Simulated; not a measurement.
# Grüneisen parameters and expansion of ZrO2 (Cubic zirconia, Fm-3m)

Which modes of ZrO2 (Cubic zirconia) drive its thermal expansion?

Program: an electronic-structure code. Level of theory: DFT LDA, scalar-relativistic, plane waves, PAW. Results are calculated unless marked as measured.

The database entry behind the starting cell differs from later determinations by our own check (about 0.5 % short), so it need not match the best structure at ambient conditions.

### Step 1. The starting structure

The structure is cubic, space group Fm-3m (No. 225). Conventional cell: a = 5.070 Å, b = 5.070 Å, c = 5.070 Å, α = 90.00°, β = 90.00°, γ = 90.00°. Zr has 8 O at 2.20 Å nearest. Nearest to O lie 4 Zr at 2.20 Å. Farther neighbours and most contacts between anions are not listed.

### Step 2. A first coarse run

Before spending time, one coarse run tells the gap and the pressure of the starting cell.

input.yaml reads:

```yaml
crystal:
  lattice:
    - [0.0, 2.535, 2.535]
    - [2.535, 0.0, 2.535]
    - [2.535, 2.535, 0.0]
  atoms:
    - { symbol: Zr, position: [0.0, 0.0, 0.0] }
    - { symbol: O, position: [0.25, 0.25, 0.25] }
    - { symbol: O, position: [0.75, 0.75, 0.75] }
kpoints:
  mp_grid: { grid: [6, 6, 6] }
hamiltonian:
  xc: lda
scf:
  occupations: { method: gaussian, width: 0.1 }
output:
  forces: true
  stress: true
  eigenvalues: true
```

Run with:

```bash
$ dft run input.yaml --threads 8 --pin off --max-ram 30720MiB --backend cpu --events-out ev --progress --plain --runs-dir out
```

Numbers of over 12 decimals in the logs are rounded to 6 here.

What it wrote:

```text
Engine: dft, aarch64-unknown-linux-gnu
Pseudopotentials: kind: paw
Pseudopotential: Zr, paw, valence charge 12, recommended cutoff 420 eV (normal), Zr.paw
Pseudopotential: O, paw, valence charge 6, recommended cutoff 420 eV (normal), O.paw
Functional definition: SPW92
  exchange = slater_x
  correlation = pw_c
Crystal: 3 atoms, lattice volume = 32.581 Å³
Basis set: ecut = 420 eV, 609 PW (Γ)
Bands: 16, of which v1, the nominal top of the filled ones, is band 12 counted from 1 (11 counted from 0)
Symmetry: 48 space group operations
Space group: Fm-3m (ITA 225), of the structure as read, at distance tolerance 3.2e-5 Å
k-points: 16 of 216
Non-local potential: Zr, projectors of the file, l = 0: 3, l = 1: 2, l = 2: 2, l = 3: 2
Non-local potential: O, projectors of the file, l = 0: 2, l = 1: 2, l = 2: 1
PAW form: soft (Blöchl's): semilocal exchange-correlation on the pseudo side does not see the compensation charge
PAW frozen core: Zr, regenerated for the run's functional, and the local potential with it (the file was generated under x = pbe(κ = 0.804, μ = 0.219515), c = pbe(β = 0.066725))
PAW frozen core: O, regenerated for the run's functional, and the local potential with it (the file was generated under x = pbe(κ = 0.804, μ = 0.219515), c = pbe(β = 0.066725))
PAW one-centre angular grid: Zr, 590 points (default); XC on 64 Gauss nodes
PAW one-centre angular grid: O, 110 points (default); XC on 64 Gauss nodes
Initial density: superposition of atomic densities (neutral atoms: chi_scale 0, normalization atom), corrected by the library's trained network
Initial wavefunctions: pseudopotential atomic-orbital guess
Functional: x = slater, c = lda
SCF iter   1: F=—  HF=-5193.552586 eV  |F-HF|=—  |Δ(HF+E_count)|=         —  Δρ=1.68e-2  dr2=8.11e-2  ethr=1.77e-3  ⟨swp⟩=5.1  Hψ=1187  notcnv=0
preconditioner: auto → none  [insulator: Δε(μ)=3.053 eV  Ē_g=17.123 eV  σ=0.100 eV  W_gap=1.00  n_scr=14 (ndim 8)  ℏωp=30.5 eV  f_vac=0.023  D(μ)=0.00/eV (n_scr^D=0)  ε∞_Penn≈4.2]
SCF iter   2: F=—  HF=-5193.544105 eV  |F-HF|=—  |Δ(HF+E_count)|=   8.48e-3  Δρ=1.29e-2  dr2=4.25e-2  ethr=3.38e-4  ⟨swp⟩=2.0  Hψ=562  notcnv=0
SCF iter   3: F=—  HF=-5193.532809 eV  |F-HF|=—  |Δ(HF+E_count)|=   1.13e-2  Δρ=2.43e-3  dr2=8.25e-4  ethr=1.77e-4  ⟨swp⟩=2.0  Hψ=419  notcnv=0
SCF iter   4: F=—  HF=-5193.532574 eV  |F-HF|=—  |Δ(HF+E_count)|=   2.35e-4  Δρ=3.51e-4  dr2=1.45e-5  ethr=3.44e-6  ⟨swp⟩=2.7  Hψ=453  notcnv=0
SCF iter   5: F=—  HF=-5193.532571 eV  |F-HF|=—  |Δ(HF+E_count)|=   3.37e-6  Δρ=2.48e-5  dr2=1.34e-7  ethr=6.05e-8  ⟨swp⟩=2.8  Hψ=426  notcnv=0
SCF iter   6: F=-5193.532571 eV  HF=-5193.532571 eV  |F-HF|=4.32e-9  |Δ(HF+E_count)|=   2.45e-8  Δρ=5.49e-6  dr2=6.89e-9  ethr=4.17e-10  ⟨swp⟩=4.9  Hψ=1087  notcnv=0
SCF 1 converged in 6 iterations: F = -5193.532571 eV  dr2 = 6.89e-9
  greatest PAW one-centre occupation: 0.997 electrons in one spin orbital (limit 2), on the Zr atom at site 0 (counted from 0), in its partial waves of l = 0
SCF converged after 6 iterations
Free energy (F): -5193.532571 eV
Harris-Foulkes:  -5193.532571 eV  (|F-HF|=4.32e-9)
Internal energy: -5193.532571 eV  (E = F + TS)
E sigma→0 (E₀):  -5193.532571 eV
Fermi energy:    13.618786 eV
--- Per-component energies (eV) ---
  E_band       = -63.013682
  E_kinetic    = 685.921066
  E_local      = -1134.098339  (includes V_loc(G=0)·N_el)
  E_nonlocal   = 179.174569
  E_hartree    = 370.924126
  E_xc         = -308.117648
  E_vxc        = -380.502787  (∫ρ·V_xc dr)
  E_paw        = -3142.154448  (= ΣΔE_a)
  E_vpaw       = -155.361382  (= ΣTr[D̂ρ^β])
  E_aug_tail   = 0.005153  (compensation charges beyond the density's cutoff)
  E_ewald      = -1845.751294
  E_core_change = 0.564244  (= ΣΔE_core)
  E_smearing   = -0.000000  (= −TS)
  E_closure    = -0.000000  (closes the sum)
  Σ components = -5193.532571   (vs F -5193.532571, Δ=0.00e0)
--- Forces (eV/Å), atoms counted from 1 ---
  atom   1  Zr    -0.00000000     0.00000000     0.00000000
  atom   2  O     -0.00000000    -0.00000000     0.00000000
  atom   3  O     -0.00000000     0.00000000    -0.00000000
  max |Σ_I F_I| component: 3.47e-18 eV/Å
--- Stress (GPa, compression-positive) ---
       -6.681385       0.000000       0.000000
        0.000000      -6.681385      -0.000000
       -0.000000       0.000000      -6.681385
  P = ⅓ Tr σ = -6.6814 GPa (-66.814 kbar)
--- Band table (eV; the first three rows and the last of 16) ---
  k-point 0: bands = [... 8 lower, 6.6303, 11.4336, 11.4336, 11.4336, 15.2577, 15.2577, 18.4407, 21.5143]
  k-point 1: bands = [... 8 lower, 7.3701, 10.8214, 10.9668, 10.9668, 15.7284, 15.7284, 19.0692, 20.7861]
  k-point 2: bands = [... 8 lower, 8.7654, 9.8715, 10.4161, 10.4161, 16.0616, 16.0616, 18.3255, 20.6467]
  k-point 15: bands = [... 8 lower, 9.1589, 9.9864, 10.5404, 11.8276, 16.1316, 16.6447, 18.1292, 18.7688]
```

Wall time 0.74 s (8 threads of Arm Neoverse V2, shared host); peak memory 0.29 GiB; 1.3 s of CPU time.

In the SCF lines HF is the Harris–Foulkes energy and dr2 the Hartree energy of the density residual, in eV; the loop may stop once dr2 is under the threshold and the program's other checks hold. Hψ counts applications of the Hamiltonian.

A gap read on the k-mesh alone can miss the band edges.

This step gave:

```
pressure          : -6.681 GPa
gap on the k-mesh : 3.279 eV
volume per atom   : 10.86 Å³
```

The start is under -6.7 GPa at this level and looks like an insulator or semiconductor on this mesh.

### Step 3. Relaxation

The vibrations must be taken about the equilibrium of this functional, not about the starting cell, so the structure is relaxed.

input.yaml, the sections that differ from step 2:

```yaml
kpoints:
  mp_grid: { grid: [8, 8, 8] }
scf:
  occupations: { method: gaussian, width: 0.02 }
output:
  forces: true
  stress: true
  eigenvalues: true
  write_density: true
  write_potential: true
  elf: true
  volumetric_format: npy
relax:
  adjacent_minimum: "off"
  f_tol: 0.005
  max_steps: 80
  cell: { stress_tol: 0.05 }
# crystal, hamiltonian: as in step 2
```

What it wrote:

```text
[...]
Crystal: 3 atoms, lattice volume = 32.581 Å³
Basis set: ecut = 420 eV, 609 PW (Γ)
Bands: 16, of which v1, the nominal top of the filled ones, is band 12 counted from 1 (11 counted from 0)
Symmetry: 48 space group operations
[...]
k-points: 29 of 512
[...]
SCF iter   1: F=—  HF=-5193.552367 eV  |F-HF|=—  |Δ(HF+E_count)|=         —  Δρ=1.68e-2  dr2=8.10e-2  ethr=1.77e-3  ⟨swp⟩=6.0  Hψ=2222  notcnv=0
[...]
SCF iter   6: F=-5193.532350 eV  HF=-5193.532350 eV  |F-HF|=4.57e-9  |Δ(HF+E_count)|=   2.07e-8  Δρ=5.44e-6  dr2=6.94e-9  ethr=4.17e-10  ⟨swp⟩=8.7  Hψ=3027  notcnv=0
SCF 1 converged in 6 iterations: F = -5193.532350 eV  dr2 = 6.94e-9
[...]
relax step   1: F+E_penalty+E_count = -5193.53234973 eV  Δ(F+E_penalty+E_count) = +0.000e0 eV  max|allowed force component| = 1.927e-18 eV/Å  Δτ_max = 0.0000 Å  P = -6.686 GPa  Ω = 32.581 Å³  (6 SCF iters, dr2 threshold 1.00e-7 eV, accepted)
Crystal: 3 atoms, lattice volume = 31.604 Å³
[...]
iter 1 solved again at ethr=2.83e-5 eV; its pass at ethr=3.10e-3 eV (dr2=6.79e-3 eV) is discarded
[...]
SCF iter   5: F=-5193.554895 eV  HF=-5193.554895 eV  |F-HF|=1.15e-8  |Δ(HF+E_count)|=   2.47e-7  Δρ=1.81e-5  dr2=4.61e-8  ethr=1.25e-9  ⟨swp⟩=6.7  Hψ=3071  notcnv=0
the search or the solves at the SCF's close seem to have found levels that the self-consistency loop had missed (the run counts 1). By its estimate they hold under 1e-12 electrons; where the run keeps them, the occupations were computed again with them
SCF 2 converged in 5 iterations: F = -5193.554895 eV  dr2 = 4.61e-8
relax step   2: F+E_penalty+E_count = -5193.55489495 eV  Δ(F+E_penalty+E_count) = -2.255e-2 eV  max|allowed force component| = 5.590e-18 eV/Å  Δτ_max = 0.0000 Å  P = +1.475 GPa  Ω = 31.604 Å³  energy of the carried Pulay correction = +6.030e-3 eV  (5 SCF iters, dr2 threshold 3.00e-7 eV, accepted)
Crystal: 3 atoms, lattice volume = 31.776 Å³
[...]
SCF iter   4: F=-5193.554579 eV  HF=-5193.554579 eV  |F-HF|=4.39e-8  |Δ(HF+E_count)|=   1.25e-6  Δρ=3.42e-5  dr2=2.41e-7  ethr=1.25e-9  ⟨swp⟩=6.6  Hψ=3026  notcnv=0
[...]
SCF 3 converged in 4 iterations: F = -5193.554579 eV  dr2 = 2.41e-7
relax step   3: F+E_penalty+E_count = -5193.55457943 eV  Δ(F+E_penalty+E_count) = +3.155e-4 eV  max|allowed force component| = 2.313e-18 eV/Å  Δτ_max = 0.0000 Å  P = -0.053 GPa  Ω = 31.776 Å³  energy of the carried Pulay correction = +4.953e-3 eV  (4 SCF iters, dr2 threshold 3.00e-7 eV, accepted)
[...]
relax step   4: F+E_penalty+E_count = -5193.55461761 eV  Δ(F+E_penalty+E_count) = -3.817e-5 eV  max|allowed force component| = 7.710e-18 eV/Å  Δτ_max = 0.0000 Å  P = -0.002 GPa  Ω = 31.770 Å³  energy of the carried Pulay correction = +4.990e-3 eV  (4 SCF iters, dr2 threshold 6.91e-9 eV, accepted)
[...]
relax step   5: F+E_penalty+E_count = -5193.55056345 eV  Δ(F+E_penalty+E_count) = +4.054e-3 eV  max|allowed force component| = 4.626e-18 eV/Å  Δτ_max = 0.0000 Å  P = -0.225 GPa  Ω = 31.770 Å³  stress off target by 2.25e-1 GPa  SCF on the basis re-selected at this cell (its energy is not comparable with the rows above)  (6 SCF iters)
[...]
relax step   6: F+E_penalty+E_count = -5193.55073847 eV  Δ(F+E_penalty+E_count) = -1.750e-4 eV  max|allowed force component| = 7.324e-18 eV/Å  Δτ_max = 0.0000 Å  P = -0.004 GPa  Ω = 31.744 Å³  energy of the carried Pulay correction = +1.569e-4 eV  (3 SCF iters, dr2 threshold 1.26e-7 eV, accepted)
[...]
SCF iter   5: F=-5193.550365 eV  HF=-5193.550365 eV  |F-HF|=9.09e-13  |Δ(HF+E_count)|=  9.09e-13  Δρ=1.11e-7  dr2=1.71e-12  ethr=1.00e-12  ⟨swp⟩=5.7  Hψ=2017  notcnv=0
SCF 7 converged in 5 iterations: F = -5193.550365 eV  dr2 = 1.71e-12
relax step   7: F+E_penalty+E_count = -5193.55036516 eV  Δ(F+E_penalty+E_count) = +3.733e-4 eV  max|allowed force component| = 6.746e-18 eV/Å  Δτ_max = 0.0000 Å  P = -0.008 GPa  Ω = 31.744 Å³  stress off target by 8.31e-3 GPa  SCF on the basis re-selected at this cell (its energy is not comparable with the rows above)  (5 SCF iters)
[...]
SCF converged after 5 iterations
Free energy (F): -5193.550365 eV
[...]
Internal energy: -5193.550365 eV  (E = F + TS)
E sigma→0 (E₀):  -5193.550365 eV
Fermi energy:    14.086303 eV
[...]
--- Stress (GPa, compression-positive) ---
       -0.008314      -0.000000      -0.000000
       -0.000000      -0.008314       0.000000
       -0.000000      -0.000000      -0.008314
  P = ⅓ Tr σ = -0.0083 GPa (-0.083 kbar)
--- Band table (eV; the first three rows and the last of 29) ---
  k-point 0: bands = [... 8 lower, 6.9093, 11.8572, 11.8572, 11.8572, 15.7603, 15.7603, 19.0704, 22.2686]
  k-point 1: bands = [... 8 lower, 7.3684, 11.4823, 11.5545, 11.5545, 16.0800, 16.0800, 19.5367, 21.6930]
  k-point 2: bands = [... 8 lower, 8.4301, 10.7362, 11.0410, 11.0410, 16.5340, 16.5340, 19.4030, 21.5521]
  k-point 28: bands = [... 8 lower, 9.9509, 9.9509, 10.9791, 12.1984, 16.9200, 17.0956, 19.0535, 19.0535]
--- Relaxed structure (5 steps of the walk, 5 accepted, 2 SCFs on fresh bases) ---
  F+E_penalty+E_count = -5193.55036516 eV   max|allowed force component| = 6.746e-18 eV/Å   (the final SCF, on the basis selected at the relaxed cell)
  cell:  # Å, volume = 31.7443 Å³
    - [0, 2.513114, 2.513114]
    - [2.513114, 0, 2.513114]
    - [2.513114, 2.513114, 0]
  atoms:
    - { symbol: Zr, position: [0, 0, 0] }
    - { symbol: O, position: [0.25, 0.25, 0.25] }
    - { symbol: O, position: [0.750000, 0.750000, 0.750000] }
```

Elapsed: 1.5 s, on 8 threads; peak memory 0.34 GiB.

Step by step:

| step | energy less that of the first step (eV) | largest force component (eV/Å) | pressure (GPa) | volume (Å³) |
| --- | --- | --- | --- | --- |
| 1 | 0.0000 | 0.0000 | -6.69 | 32.58 |
| 2 | -0.0225 | 0.0000 | 1.48 | 31.60 |
| 3 | -0.0222 | 0.0000 | -0.05 | 31.78 |
| 4 | -0.0223 | 0.0000 | 0.00 | 31.77 |
| 5* | -0.0182 | 0.0000 | -0.22 | 31.77 |
| 6 | -0.0184 | 0.0000 | 0.00 | 31.74 |
| 7* | -0.0180 | 0.0000 | -0.01 | 31.74 |

Relaxation steps marked * repeat the geometry before them on a plane-wave basis chosen anew for their cell, so energy and pressure can jump there.

Forces are held to the 48 operations that the run works with; a distortion that breaks them can't arise in this run.

| conventional cell, symmetrised | before | after | change |
| --- | --- | --- | --- |
| a (Å) | 5.070 | 5.026 | -0.9 % |
| b (Å) | 5.070 | 5.026 | -0.9 % |
| c (Å) | 5.070 | 5.026 | -0.9 % |
| volume (Å³/atom) | 10.86 | 10.58 | -2.6 % |

Final coordinates:

```xyz
3
Lattice="0.0000 2.5131 2.5131 2.5131 0.0000 2.5131 2.5131 2.5131 0.0000" Properties=species:S:1:pos:R:3 pbc="T T T"
Zr    0.0000    0.0000    0.0000
O     1.2566    1.2566    1.2566
O     3.7697    3.7697    3.7697
```

Numbers from this step:

- pressure: -0.008314 GPa
- gap on the k-mesh: 3.348 eV
- volume per atom: 10.58 Å³

Valence density in the ac plane of a cell with a along [110], b along [-110] and c along [001] of the cube at fractional y = 0.000, with atoms of Zr and O within 0.2 Å of it. It is the smooth field of the valence electrons, not physical close to the nuclei.

Ten even steps from '0' (0.0 e/Å³) to '9' (6.8 e/Å³), each cell a mean:
```
55100000355510000035
32112210133211221013
00026841000002684100
00028951000002895100
00014520000001452000
00001100000000110000
00000000000000000000
00000000000000000000
00002210000000221000
00026840000002684000
00028951000002895100
11014521011101452101
53101100245310110024
45200001454520000145
```
Columns run along a (7.1 Å), rows up along c (5.0 Å), edges of the conventional cell, whose origin can differ from the input's. Atoms in or near the plane, at fractional coordinates: Zr at (0.00, 0.00), Zr at (0.50, 0.00), O at (0.25, 0.25), O at (0.75, 0.25), O at (0.25, 0.75), O at (0.75, 0.75).

ELF in the ac plane of a cell with a along [110], b along [-110] and c along [001] of the cube at fractional y = 0.000, with atoms of Zr and O within 0.2 Å of it. It is the smooth field of the valence electrons, not physical close to the nuclei.

Ten even steps from '0' (0.02) to '9' (0.78), each cell a mean:
```
69624434976962443497
98469984699846998469
42499797234249979723
01697698300169769830
01599997200159999720
00367874100036787410
00012211000001221100
00134442000013444200
00489996200048999620
01698798300169879830
11597698211159769821
75489995367548999536
89547853898954785389
28721214952872121495
```
Columns run along a (7.1 Å), rows up along c (5.0 Å), edges of the conventional cell, whose origin can differ from the input's. Atoms in or near the plane, at fractional coordinates: Zr at (0.00, 0.00), Zr at (0.50, 0.00), O at (0.25, 0.25), O at (0.75, 0.25), O at (0.25, 0.75), O at (0.75, 0.75).

Electrostatic potential energy in the ac plane of a cell with a along [110], b along [-110] and c along [001] of the cube at fractional y = 0.000, with atoms of Zr and O within 0.2 Å of it. With pseudopotentials it is smooth inside the atoms' cores, unlike the true potential.

Values in eV, 8 rows by 16 columns, each cell a mean:
```
-52 -27   4  10   9   9 -13 -46 -52 -27   4  10   9   9 -13 -46
 -2   6   6 -24 -31  -4   9   1  -2   6   6 -24 -31  -4   9   1
 15  16  12 -15 -21   3  16  15  15  16  12 -15 -21   3  16  15
 17  17  16  15  15  16  17  17  17  17  16  15  15  16  17  17
 17  17  16  12  10  15  17  17  17  17  16  12  10  15  17  17
 13  14   8 -24 -31  -3  15  14  13  14   8 -24 -31  -3  15  14
-13   0   7 -15 -21   0   5  -9 -13   0   7 -15 -21   0   5  -9
-59 -35   2  13  14   8 -19 -55 -59 -35   2  13  14   8 -19 -55
```
Columns run along a (7.1 Å; values clipped at the 3rd and 97th percentile), rows up along c (5.0 Å), edges of the conventional cell, whose origin can differ from the input's. Atoms in or near the plane, at fractional coordinates: Zr at (0.00, 0.00), Zr at (0.50, 0.00), O at (0.25, 0.25), O at (0.75, 0.25), O at (0.25, 0.75), O at (0.75, 0.75).

The relaxation ends with a pressure of -0.01 GPa.

### Step 4. Tight relaxation

The relaxation is repeated with tighter thresholds on force and stress, since phonons are sensitive to what is left; a change of mesh or smearing in the input moves the cell too.

input.yaml reads:

```yaml
crystal:
  lattice:
    - [0.0, 2.513113702, 2.513113702]
    - [2.513113702, 0.0, 2.513113702]
    - [2.513113702, 2.513113702, 0.0]
  atoms:
    - { symbol: Zr, position: [0.0, 0.0, 0.0] }
    - { symbol: O, position: [0.25, 0.25, 0.25] }
    - { symbol: O, position: [0.75, 0.75, 0.75] }
kpoints:
  mp_grid: { grid: [8, 8, 8] }
hamiltonian:
  xc: lda
scf:
  occupations: { method: fixed }
output:
  forces: true
  stress: true
  eigenvalues: true
relax:
  adjacent_minimum: "off"
  f_tol: 0.001
  max_steps: 60
  cell: { stress_tol: 0.01 }
```

What it wrote:

```text
[...]
Crystal: 3 atoms, lattice volume = 31.744 Å³
Basis set: ecut = 420 eV, 609 PW (Γ)
Bands: 16, of which v1, the nominal top of the filled ones, is band 12 counted from 1 (11 counted from 0)
Symmetry: 48 space group operations
[...]
k-points: 29 of 512
[...]
--- Relaxed structure (1 steps of the walk, 1 accepted, 1 SCFs on fresh bases) ---
[...]
cell:  # Å, volume = 31.7443 Å³
    - [0.0, 2.513113702, 2.513113702]
    - [2.513113702, 0.0, 2.513113702]
    - [2.513113702, 2.513113702, 0.0]
  atoms:
    - { symbol: Zr, position: [0.0, 0.0, 0.0] }
    - { symbol: O, position: [0.25, 0.25, 0.25] }
    - { symbol: O, position: [0.75, 0.75, 0.75] }
[key lines of the parts left out:]
SCF converged after 5 iterations
Free energy (F): -5193.550365 eV
Fermi energy:    12.412235 eV
P = ⅓ Tr σ = -0.0083 GPa (-0.083 kbar)
```

Wall time 0.51 s (8 threads); peak memory 0.32 GiB.

Little changed from the start: no atom moved by 0.005 Å and no cell edge by 0.1 %.

This step gave:

```
pressure : -0.008317 GPa
```

The residual pressure is -0.0083 GPa, small enough for phonons.

[end of part 1 of 4]

[Logs are printed without paths, hosts, clocks, repeated set-up lines and the standing remarks that a program may print on its own settings, such as how far it seeks lower states.]

[Hosts, paths, dates, database ids (printed as entryN), source tags and the programs' standing remarks are cut or masked in the printed files.]

[A step with changed settings may run another functional than the one named; its input shows which.]

[Of the runs on displaced cells, only some may be shown.]
